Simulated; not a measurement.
## SiO2 (P4_32_12): the gap under strain at three levels

Does the cheap functional get the change of gap under strain right for SiO2 (P4_32_12)?

Calculated with an electronic-structure code; a semilocal functional, HSE06 and G0W0, plane waves, PAW.

Most raw output is cut from this account.

### 1. Set-up

The structure is tetragonal, space group P4_32_12 (No. 96). Conventional cell: a = 4.933 Å, b = 4.933 Å, c = 6.465 Å, α = 90.00°, β = 90.00°, γ = 90.00°. Si has 4 O at 1.61 Å nearest. Nearest to O lie 2 Si at 1.61 Å. Farther neighbours and most contacts between anions are not listed.

Structure file:

```cif
data_structure
_symmetry_space_group_name_H-M 'P 1'
_symmetry_Int_Tables_number 1
_cell_length_a 4.9329
_cell_length_b 4.9329
_cell_length_c 6.4645
_cell_angle_alpha 90.000
_cell_angle_beta 90.000
_cell_angle_gamma 90.000
_cell_volume 157.30
loop_
_atom_site_label
_atom_site_type_symbol
_atom_site_fract_x
_atom_site_fract_y
_atom_site_fract_z
_atom_site_occupancy
Si1 Si 0.81361 0.81361 0.50000 1
Si2 Si 0.68639 0.31361 0.25000 1
Si3 Si 0.18639 0.18639 0.00000 1
Si4 Si 0.31361 0.68639 0.75000 1
O5 O 0.26729 0.37123 0.80408 1
O6 O 0.12877 0.76729 0.55408 1
O7 O 0.73271 0.62877 0.30408 1
O8 O 0.87123 0.23271 0.05408 1
O9 O 0.76729 0.12877 0.44592 1
O10 O 0.62877 0.73271 0.69592 1
O11 O 0.23271 0.87123 0.94592 1
O12 O 0.37123 0.26729 0.19592 1
```

The cell is from the Crystallography Open Database; the positions were relaxed with LDA.

### 2. Unstrained: LDA

This step: DFT, LDA, plane waves, PAW; PAW set soft_1.

input.yaml reads:

```yaml
crystal:
  lattice:
    - [4.9329, 0.0, 0.0]
    - [0.0, 4.9329, 0.0]
    - [0.0, 0.0, 6.4645]
  atoms:
    - { symbol: Si, position: [0.8136083997, 0.8136083997, 0.5] }
    - { symbol: Si, position: [0.6863916003, 0.3136083997, 0.25] }
    - { symbol: Si, position: [0.1863916003, 0.1863916003, 0.0] }
    - { symbol: Si, position: [0.3136083997, 0.6863916003, 0.75] }
    - { symbol: O, position: [0.2672894097, 0.3712296189, 0.8040824089] }
    - { symbol: O, position: [0.1287703811, 0.7672894097, 0.5540824089] }
    - { symbol: O, position: [0.7327105903, 0.6287703811, 0.3040824089] }
    - { symbol: O, position: [0.8712296189, 0.2327105903, 0.0540824089] }
    - { symbol: O, position: [0.7672894097, 0.1287703811, 0.4459175911] }
    - { symbol: O, position: [0.6287703811, 0.7327105903, 0.6959175911] }
    - { symbol: O, position: [0.2327105903, 0.8712296189, 0.9459175911] }
    - { symbol: O, position: [0.3712296189, 0.2672894097, 0.1959175911] }
kpoints:
  mp_grid: { grid: [6, 6, 4] }
  band_path:
    path:
      - [0.0, 0.0, 0.0]
      - [0.0, 0.5, 0.0]
      - [0.5, 0.5, 0.0]
      - [0.0, 0.0, 0.5]
      - [0.0, 0.5, 0.5]
      - [0.5, 0.5, 0.5]
    npoints: 1
hamiltonian:
  xc: lda
  pseudopotentials: { kind: paw, paw: { folder: soft_1 }, xc_functional: pbe }
scf:
  occupations: { method: fermi_dirac, width: 0.02 }
  n_extra_bands: 8
output:
  eigenvalues: true
```

Command:

```console
dft run input.yaml --threads 4 --pin off --max-ram 138240MiB --backend cuda --events-out ev --progress --plain --runs-dir out --devices 1 --max-vram 26GiB
```

The job ended after 6.3 s (1 × NVIDIA H100 80GB HBM3 (shared by 3 runs) with 4 threads of AMD EPYC 7R13 (Zen 3), shared host; peak memory 0.86 GiB).

This step gave:

| Property | Result |
| --- | --- |
| gap | 5.580 eV |
| valence top at | Γ |
| conduction bottom at | Γ |
| least direct gap | 5.580 eV |

The gap is direct, at Γ.

### 3. Unstrained: G0W0

G0W0 replaces the xc potential by the self-energy, built once from these orbitals. Only a window of levels is corrected, while the sums run over the empty bands that the input names. This step takes PAW set soft_1 files.

This step: G0W0 on LDA, plane waves, PAW; PAW set soft_1.

Changes to input.yaml since step 2:

```diff
@@ -19,12 +19,3 @@
 kpoints:
-  mp_grid: { grid: [6, 6, 4] }
-  band_path:
-    path:
-      - [0.0, 0.0, 0.0]
-      - [0.0, 0.5, 0.0]
-      - [0.5, 0.5, 0.0]
-      - [0.0, 0.0, 0.5]
-      - [0.0, 0.5, 0.5]
-      - [0.5, 0.5, 0.5]
-    npoints: 1
+  mp_grid: { grid: [4, 4, 2] }
 hamiltonian:
@@ -33,5 +24,8 @@
 scf:
-  occupations: { method: fermi_dirac, width: 0.02 }
-  n_extra_bands: 8
-output:
-  eigenvalues: true
+  occupations: { method: fixed }
+gw:
+  n_empty_bands: 591
+  ecut_chi: 140
+  qp_bands: [v4, c4]
+  qp_kpoints: band_edges
+  screening: { model: contour_deformation }
```

Wall time 37 s (1 × NVIDIA H100 80GB HBM3 (shared by 3 runs) with 4 threads); peak memory 2.2 GiB.

Numbers from this step:

- bands summed: 623
- RPA ε∞ on this mesh (eigenvalues): 2.296, 2.351, 2.351
- plane waves in the screening matrix: 609
- q-points in the mesh: 32
- G0W0 gap on the mesh: 8.717 eV
- k of the valence top: 0, 0, 0
- k of the conduction bottom: 0, 0, 0
- starting gap on the mesh: 5.580 eV
- Z at the valence top: 0.8040
- Z at the conduction bottom: 0.8660
- least direct G0W0 gap on the computed points: 8.717 eV

The gap on the mesh goes from 5.58 eV to 8.72 eV, a correction of +3.14 eV. Between the two edge states, bare exchange in place of the xc potential would open the gap by 10.68 eV, and correlation takes back 7.55 eV.

### 4. Unstrained: HSE06

HSE06 mixes in a quarter of exact exchange at short range. Exchange couples all pairs of k points, which makes a full band path dear, so levels are read on the mesh and at chosen points.

This step: DFT, HSE06, plane waves, PAW; PAW set soft_1.

Changes to input.yaml since step 3:

```diff
@@ -20,12 +20,22 @@
   mp_grid: { grid: [4, 4, 2] }
+  band_path:
+    path:
+      - [0.0, 0.0, 0.0]
+      - [0.0, 0.5, 0.0]
+      - [0.5, 0.5, 0.0]
+      - [0.0, 0.0, 0.5]
+      - [0.0, 0.5, 0.5]
+      - [0.5, 0.5, 0.5]
+    npoints: 1
 hamiltonian:
-  xc: lda
-  pseudopotentials: { kind: paw, paw: { folder: soft_1 }, xc_functional: pbe }
+  xc: hse06
+  pseudopotentials: { kind: paw, paw: { folder: soft_1 } }
 scf:
   occupations: { method: fixed }
-gw:
-  n_empty_bands: 591
-  ecut_chi: 140
-  qp_bands: [v4, c4]
-  qp_kpoints: band_edges
-  screening: { model: contour_deformation }
+  n_extra_bands: 8
+output:
+  eigenvalues: true
+  write_density: true
+  write_potential: true
+  elf: true
+  volumetric_format: npy
```

It took 24 s on 1 × NVIDIA H100 80GB HBM3 (shared by 3 runs) with 4 threads; peak memory 1.3 GiB; 34 s of CPU time.

Numbers from this step:

| Property | Result |
| --- | --- |
| gap | 7.651 eV |
| valence top at | Γ |
| conduction bottom at | Γ |
| least direct gap | 7.651 eV |
| exact-exchange fraction | 0.25 |

The gap stands +2.07 eV against LDA.

### 5. Hydrostatic -0.5 %: LDA

This step: DFT, LDA, plane waves, PAW; PAW set soft_1.

The cell differs from the one that the last finished run ended in (a 4.933 → 4.908 Å, b 4.933 → 4.908 Å, c 6.465 → 6.432 Å).

input.yaml reads:

```yaml
crystal:
  lattice:
    - [4.9082355, 0.0, 0.0]
    - [0.0, 4.9082355, 0.0]
    - [0.0, 0.0, 6.4321775]
  atoms:
    - { symbol: Si, position: [0.815877366, 0.815877366, 0.5] }
    - { symbol: Si, position: [0.684122634, 0.315877366, 0.25] }
    - { symbol: Si, position: [0.184122634, 0.184122634, 0.0] }
    - { symbol: Si, position: [0.315877366, 0.684122634, 0.75] }
    - { symbol: O, position: [0.2684234556, 0.366923908, 0.8021718901] }
    - { symbol: O, position: [0.133076092, 0.7684234556, 0.5521718901] }
    - { symbol: O, position: [0.7315765444, 0.633076092, 0.3021718901] }
    - { symbol: O, position: [0.866923908, 0.2315765444, 0.0521718901] }
    - { symbol: O, position: [0.7684234556, 0.133076092, 0.4478281099] }
    - { symbol: O, position: [0.633076092, 0.7315765444, 0.6978281099] }
    - { symbol: O, position: [0.2315765444, 0.866923908, 0.9478281099] }
    - { symbol: O, position: [0.366923908, 0.2684234556, 0.1978281099] }
kpoints:
  mp_grid: { grid: [6, 6, 4] }
  band_path:
    path:
      - [0.0, 0.0, 0.0]
      - [0.0, 0.5, 0.0]
      - [0.5, 0.5, 0.0]
      - [0.0, 0.0, 0.5]
      - [0.0, 0.5, 0.5]
      - [0.5, 0.5, 0.5]
    npoints: 1
hamiltonian:
  xc: lda
  pseudopotentials: { kind: paw, paw: { folder: soft_1 }, xc_functional: pbe }
scf:
  occupations: { method: fermi_dirac, width: 0.02 }
  n_extra_bands: 8
output:
  eigenvalues: true
  write_density: true
  write_potential: true
  elf: true
  volumetric_format: npy
```

Elapsed: 14 s, on 1 × NVIDIA H100 80GB HBM3 (shared by 3 runs) with 4 threads; peak memory 0.88 GiB; 7.9 s of CPU time.

This step gave:

| Quantity | Value |
| --- | --- |
| gap | 5.611 eV |
| valence top at | Γ |
| conduction bottom at | Γ |
| least direct gap | 5.611 eV |

The gap is direct, at Γ.

### 6. Hydrostatic -0.5 %: G0W0

This step: G0W0 on LDA, plane waves, PAW; PAW set soft_1.

input.yaml, the sections that differ from step 5:

```yaml
kpoints:
  mp_grid: { grid: [4, 4, 2] }
scf:
  occupations: { method: fixed }
gw:
  n_empty_bands: 591
  ecut_chi: 140
  qp_bands: [v4, c4]
  qp_kpoints: band_edges
  screening: { model: contour_deformation }
# crystal, hamiltonian: as in step 5
# output: removed
```

Wall time 39 s (1 × NVIDIA H100 80GB HBM3 (shared by 3 runs) with 4 threads); peak memory 2.2 GiB.

Numbers from this step:

- bands summed: 623
- RPA ε∞ on this mesh (eigenvalues): 2.317, 2.372, 2.372
- plane waves in the screening matrix: 601
- G0W0 gap on the mesh: 8.746 eV
- k of the valence top: 0, 0, 0
- k of the conduction bottom: 0, 0, 0
- starting gap on the mesh: 5.611 eV
- least direct G0W0 gap on the computed points: 8.746 eV

The gap on the mesh goes from 5.61 eV to 8.75 eV, a correction of +3.13 eV. Between the two edge states, bare exchange in place of the xc potential would open the gap by 10.72 eV, and correlation takes back 7.59 eV.

### 7. Hydrostatic -0.5 %: HSE06

This step: DFT, HSE06, plane waves, PAW; PAW set soft_1.

Changes to input.yaml since step 6:

```diff
@@ -20,12 +20,18 @@
   mp_grid: { grid: [4, 4, 2] }
+  band_path:
+    path:
+      - [0.0, 0.0, 0.0]
+      - [0.0, 0.5, 0.0]
+      - [0.5, 0.5, 0.0]
+      - [0.0, 0.0, 0.5]
+      - [0.0, 0.5, 0.5]
+      - [0.5, 0.5, 0.5]
+    npoints: 1
 hamiltonian:
-  xc: lda
-  pseudopotentials: { kind: paw, paw: { folder: soft_1 }, xc_functional: pbe }
+  xc: hse06
+  pseudopotentials: { kind: paw, paw: { folder: soft_1 } }
 scf:
   occupations: { method: fixed }
-gw:
-  n_empty_bands: 591
-  ecut_chi: 140
-  qp_bands: [v4, c4]
-  qp_kpoints: band_edges
-  screening: { model: contour_deformation }
+  n_extra_bands: 8
+output:
+  eigenvalues: true
```

It took 32 s on 1 × NVIDIA H100 80GB HBM3 (shared by 3 runs) with 4 threads; peak memory 1.3 GiB; 37 s of CPU time.

Numbers from this step:

```yaml
gap: 7.687 eV
valence_top_at: Γ
conduction_bottom_at: Γ
least_direct_gap: 7.687 eV
```

The gap stands +2.08 eV against LDA.

### 8. Hydrostatic -1.5 %: LDA

This step: DFT, LDA, plane waves, PAW; PAW set soft_1.

The cell differs from the one that the last finished run ended in (a 4.908 → 4.859 Å, b 4.908 → 4.859 Å, c 6.432 → 6.368 Å).

input.yaml reads:

```yaml
crystal:
  lattice:
    - [4.8589065, 0.0, 0.0]
    - [0.0, 4.8589065, 0.0]
    - [0.0, 0.0, 6.3675325]
  atoms:
    - { symbol: Si, position: [0.8201709215, 0.8201709215, 0.5] }
    - { symbol: Si, position: [0.6798290785, 0.3201709215, 0.25] }
    - { symbol: Si, position: [0.1798290785, 0.1798290785, 0.0] }
    - { symbol: Si, position: [0.3201709215, 0.6798290785, 0.75] }
    - { symbol: O, position: [0.2703769546, 0.3585459053, 0.7983310319] }
    - { symbol: O, position: [0.1414540947, 0.7703769546, 0.5483310319] }
    - { symbol: O, position: [0.7296230454, 0.6414540947, 0.2983310319] }
    - { symbol: O, position: [0.8585459053, 0.2296230454, 0.0483310319] }
    - { symbol: O, position: [0.7703769546, 0.1414540947, 0.4516689681] }
    - { symbol: O, position: [0.6414540947, 0.7296230454, 0.7016689681] }
    - { symbol: O, position: [0.2296230454, 0.8585459053, 0.9516689681] }
    - { symbol: O, position: [0.3585459053, 0.2703769546, 0.2016689681] }
kpoints:
  mp_grid: { grid: [6, 6, 4] }
  band_path:
    path:
      - [0.0, 0.0, 0.0]
      - [0.0, 0.5, 0.0]
      - [0.5, 0.5, 0.0]
      - [0.0, 0.0, 0.5]
      - [0.0, 0.5, 0.5]
      - [0.5, 0.5, 0.5]
    npoints: 1
hamiltonian:
  xc: lda
  pseudopotentials: { kind: paw, paw: { folder: soft_1 }, xc_functional: pbe }
scf:
  occupations: { method: fermi_dirac, width: 0.02 }
  n_extra_bands: 8
output:
  eigenvalues: true
```

The job ended after 8.3 s (1 × NVIDIA H100 80GB HBM3 (shared by 3 runs) with 4 threads; peak memory 0.86 GiB; 7.3 s of CPU time).

Numbers from this step:

- gap: 5.671 eV
- valence top at: Γ
- conduction bottom at: Γ
- least direct gap: 5.671 eV

The gap is direct, at Γ.

### 9. Hydrostatic -1.5 %: G0W0

This step: G0W0 on LDA, plane waves, PAW; PAW set soft_1.

Changes to input.yaml since step 8:

```diff
@@ -19,12 +19,3 @@
 kpoints:
-  mp_grid: { grid: [6, 6, 4] }
-  band_path:
-    path:
-      - [0.0, 0.0, 0.0]
-      - [0.0, 0.5, 0.0]
-      - [0.5, 0.5, 0.0]
-      - [0.0, 0.0, 0.5]
-      - [0.0, 0.5, 0.5]
-      - [0.5, 0.5, 0.5]
-    npoints: 1
+  mp_grid: { grid: [4, 4, 2] }
 hamiltonian:
@@ -33,5 +24,8 @@
 scf:
-  occupations: { method: fermi_dirac, width: 0.02 }
-  n_extra_bands: 8
-output:
-  eigenvalues: true
+  occupations: { method: fixed }
+gw:
+  n_empty_bands: 591
+  ecut_chi: 140
+  qp_bands: [v4, c4]
+  qp_kpoints: band_edges
+  screening: { model: contour_deformation }
```

Run time: 29 s. Hardware: 1 × NVIDIA H100 80GB HBM3 (shared by 3 runs) with 4 threads; peak memory 2.1 GiB; 55 s of CPU time.

Numbers from this step:

```
bands summed                                 : 623
RPA ε∞ on this mesh (eigenvalues)            : 2.361, 2.417, 2.417
plane waves in the screening matrix          : 553
G0W0 gap on the mesh                         : 8.798 eV
k of the valence top                         : 0, 0, 0
k of the conduction bottom                   : 0, 0, 0
starting gap on the mesh                     : 5.671 eV
least direct G0W0 gap on the computed points : 8.798 eV
```

The gap on the mesh goes from 5.67 eV to 8.80 eV, a correction of +3.13 eV. Between the two edge states, bare exchange in place of the xc potential would open the gap by 10.80 eV, and correlation takes back 7.67 eV.

### 10. Hydrostatic -1.5 %: HSE06

This step: DFT, HSE06, plane waves, PAW; PAW set soft_1.

Changes to input.yaml since step 9:

```diff
@@ -20,12 +20,22 @@
   mp_grid: { grid: [4, 4, 2] }
+  band_path:
+    path:
+      - [0.0, 0.0, 0.0]
+      - [0.0, 0.5, 0.0]
+      - [0.5, 0.5, 0.0]
+      - [0.0, 0.0, 0.5]
+      - [0.0, 0.5, 0.5]
+      - [0.5, 0.5, 0.5]
+    npoints: 1
 hamiltonian:
-  xc: lda
-  pseudopotentials: { kind: paw, paw: { folder: soft_1 }, xc_functional: pbe }
+  xc: hse06
+  pseudopotentials: { kind: paw, paw: { folder: soft_1 } }
 scf:
   occupations: { method: fixed }
-gw:
-  n_empty_bands: 591
-  ecut_chi: 140
-  qp_bands: [v4, c4]
-  qp_kpoints: band_edges
-  screening: { model: contour_deformation }
+  n_extra_bands: 8
+output:
+  eigenvalues: true
+  write_density: true
+  write_potential: true
+  elf: true
+  volumetric_format: npy
```

Wall time 27 s (1 × NVIDIA H100 80GB HBM3 (shared by 3 runs) with 4 threads); peak memory 1.3 GiB.

Numbers from this step:

```yaml
gap: 7.754 eV
valence_top_at: Γ
conduction_bottom_at: Γ
least_direct_gap: 7.754 eV
```

The gap stands +2.08 eV against LDA.

### 11. Uniaxial along z -1.0 %: LDA

This step: DFT, LDA, plane waves, PAW; PAW set soft_1.

The cell differs from the one that the last finished run ended in (a 4.859 → 4.933 Å, b 4.859 → 4.933 Å, c 6.368 → 6.400 Å).

input.yaml reads:

```yaml
crystal:
  lattice:
    - [4.9329, 0.0, 0.0]
    - [0.0, 4.9329, 0.0]
    - [0.0, 0.0, 6.399855]
  atoms:
    - { symbol: Si, position: [0.8150006241, 0.8150006241, 0.5] }
    - { symbol: Si, position: [0.6849993759, 0.3150006241, 0.25] }
    - { symbol: Si, position: [0.1849993759, 0.1849993759, 0.0] }
    - { symbol: Si, position: [0.3150006241, 0.6849993759, 0.75] }
    - { symbol: O, position: [0.2681986737, 0.3692509667, 0.8022845888] }
    - { symbol: O, position: [0.1307490333, 0.7681986737, 0.5522845888] }
    - { symbol: O, position: [0.7318013263, 0.6307490333, 0.3022845888] }
    - { symbol: O, position: [0.8692509667, 0.2318013263, 0.0522845888] }
    - { symbol: O, position: [0.7681986737, 0.1307490333, 0.4477154112] }
    - { symbol: O, position: [0.6307490333, 0.7318013263, 0.6977154112] }
    - { symbol: O, position: [0.2318013263, 0.8692509667, 0.9477154112] }
    - { symbol: O, position: [0.3692509667, 0.2681986737, 0.1977154112] }
kpoints:
  mp_grid: { grid: [6, 6, 4] }
  band_path:
    path:
      - [0.0, 0.0, 0.0]
      - [0.0, 0.5, 0.0]
      - [0.5, 0.5, 0.0]
      - [0.0, 0.0, 0.5]
      - [0.0, 0.5, 0.5]
      - [0.5, 0.5, 0.5]
    npoints: 1
hamiltonian:
  xc: lda
  pseudopotentials: { kind: paw, paw: { folder: soft_1 }, xc_functional: pbe }
scf:
  occupations: { method: fermi_dirac, width: 0.02 }
  n_extra_bands: 8
output:
  eigenvalues: true
```

It took 5.1 s on 1 × NVIDIA H100 80GB HBM3 (shared by 3 runs) with 4 threads; peak memory 0.88 GiB.

Numbers from this step:

```yaml
gap: 5.580 eV
valence_top_at: Γ
conduction_bottom_at: Γ
least_direct_gap: 5.580 eV
```

The gap is direct, at Γ.

### 12. Uniaxial along z -1.0 %: G0W0

This step: G0W0 on LDA, plane waves, PAW; PAW set soft_1.

Changes to input.yaml since step 11:

```diff
@@ -19,12 +19,3 @@
 kpoints:
-  mp_grid: { grid: [6, 6, 4] }
-  band_path:
-    path:
-      - [0.0, 0.0, 0.0]
-      - [0.0, 0.5, 0.0]
-      - [0.5, 0.5, 0.0]
-      - [0.0, 0.0, 0.5]
-      - [0.0, 0.5, 0.5]
-      - [0.5, 0.5, 0.5]
-    npoints: 1
+  mp_grid: { grid: [4, 4, 2] }
 hamiltonian:
@@ -33,5 +24,8 @@
 scf:
-  occupations: { method: fermi_dirac, width: 0.02 }
-  n_extra_bands: 8
-output:
-  eigenvalues: true
+  occupations: { method: fixed }
+gw:
+  n_empty_bands: 591
+  ecut_chi: 140
+  qp_bands: [v4, c4]
+  qp_kpoints: band_edges
+  screening: { model: contour_deformation }
```

It took 30 s on 1 × NVIDIA H100 80GB HBM3 (shared by 3 runs) with 4 threads; peak memory 2.2 GiB.

This step gave:

| Quantity | Value |
| --- | --- |
| bands summed | 623 |
| RPA ε∞ on this mesh (eigenvalues) | 2.306, 2.368, 2.368 |
| plane waves in the screening matrix | 601 |
| G0W0 gap on the mesh | 8.715 eV |
| k of the valence top | 0, 0, 0 |
| k of the conduction bottom | 0, 0, 0 |
| starting gap on the mesh | 5.580 eV |
| least direct G0W0 gap on the computed points | 8.715 eV |

The gap on the mesh goes from 5.58 eV to 8.72 eV, a correction of +3.14 eV. Between the two edge states, bare exchange in place of the xc potential would open the gap by 10.71 eV, and correlation takes back 7.58 eV.

### 13. Uniaxial along z -1.0 %: HSE06

This step: DFT, HSE06, plane waves, PAW; PAW set soft_1.

Changes to input.yaml since step 12:

```diff
@@ -20,12 +20,22 @@
   mp_grid: { grid: [4, 4, 2] }
+  band_path:
+    path:
+      - [0.0, 0.0, 0.0]
+      - [0.0, 0.5, 0.0]
+      - [0.5, 0.5, 0.0]
+      - [0.0, 0.0, 0.5]
+      - [0.0, 0.5, 0.5]
+      - [0.5, 0.5, 0.5]
+    npoints: 1
 hamiltonian:
-  xc: lda
-  pseudopotentials: { kind: paw, paw: { folder: soft_1 }, xc_functional: pbe }
+  xc: hse06
+  pseudopotentials: { kind: paw, paw: { folder: soft_1 } }
 scf:
   occupations: { method: fixed }
-gw:
-  n_empty_bands: 591
-  ecut_chi: 140
-  qp_bands: [v4, c4]
-  qp_kpoints: band_edges
-  screening: { model: contour_deformation }
+  n_extra_bands: 8
+output:
+  eigenvalues: true
+  write_density: true
+  write_potential: true
+  elf: true
+  volumetric_format: npy
```

Wall time 27 s (1 × NVIDIA H100 80GB HBM3 (shared by 3 runs) with 4 threads); peak memory 1.3 GiB; 36 s of CPU time.

Numbers from this step:

| Quantity | Value |
| --- | --- |
| gap | 7.655 eV |
| valence top at | Γ |
| conduction bottom at | Γ |
| least direct gap | 7.655 eV |

The gap stands +2.07 eV against LDA.

[end of part 1 of 2]

[Paths, hosts, dates, memory and timing lines, banners, echoed tables and standing remarks are left out of the program output.]

[Logs are printed without paths, hosts, clocks, repeated set-up lines and the standing remarks that a program may print on its own settings, such as how far it seeks lower states.]

[Runs of the session that timed out or met a known fault of the program may be left out.]

[Cells called generated may have been cut or substituted from an entry of the Crystallography Open Database or the Materials Project.]

[Hosts, paths, dates, database ids (printed as entryN), source tags and the programs' standing remarks are cut or masked in the printed files.]
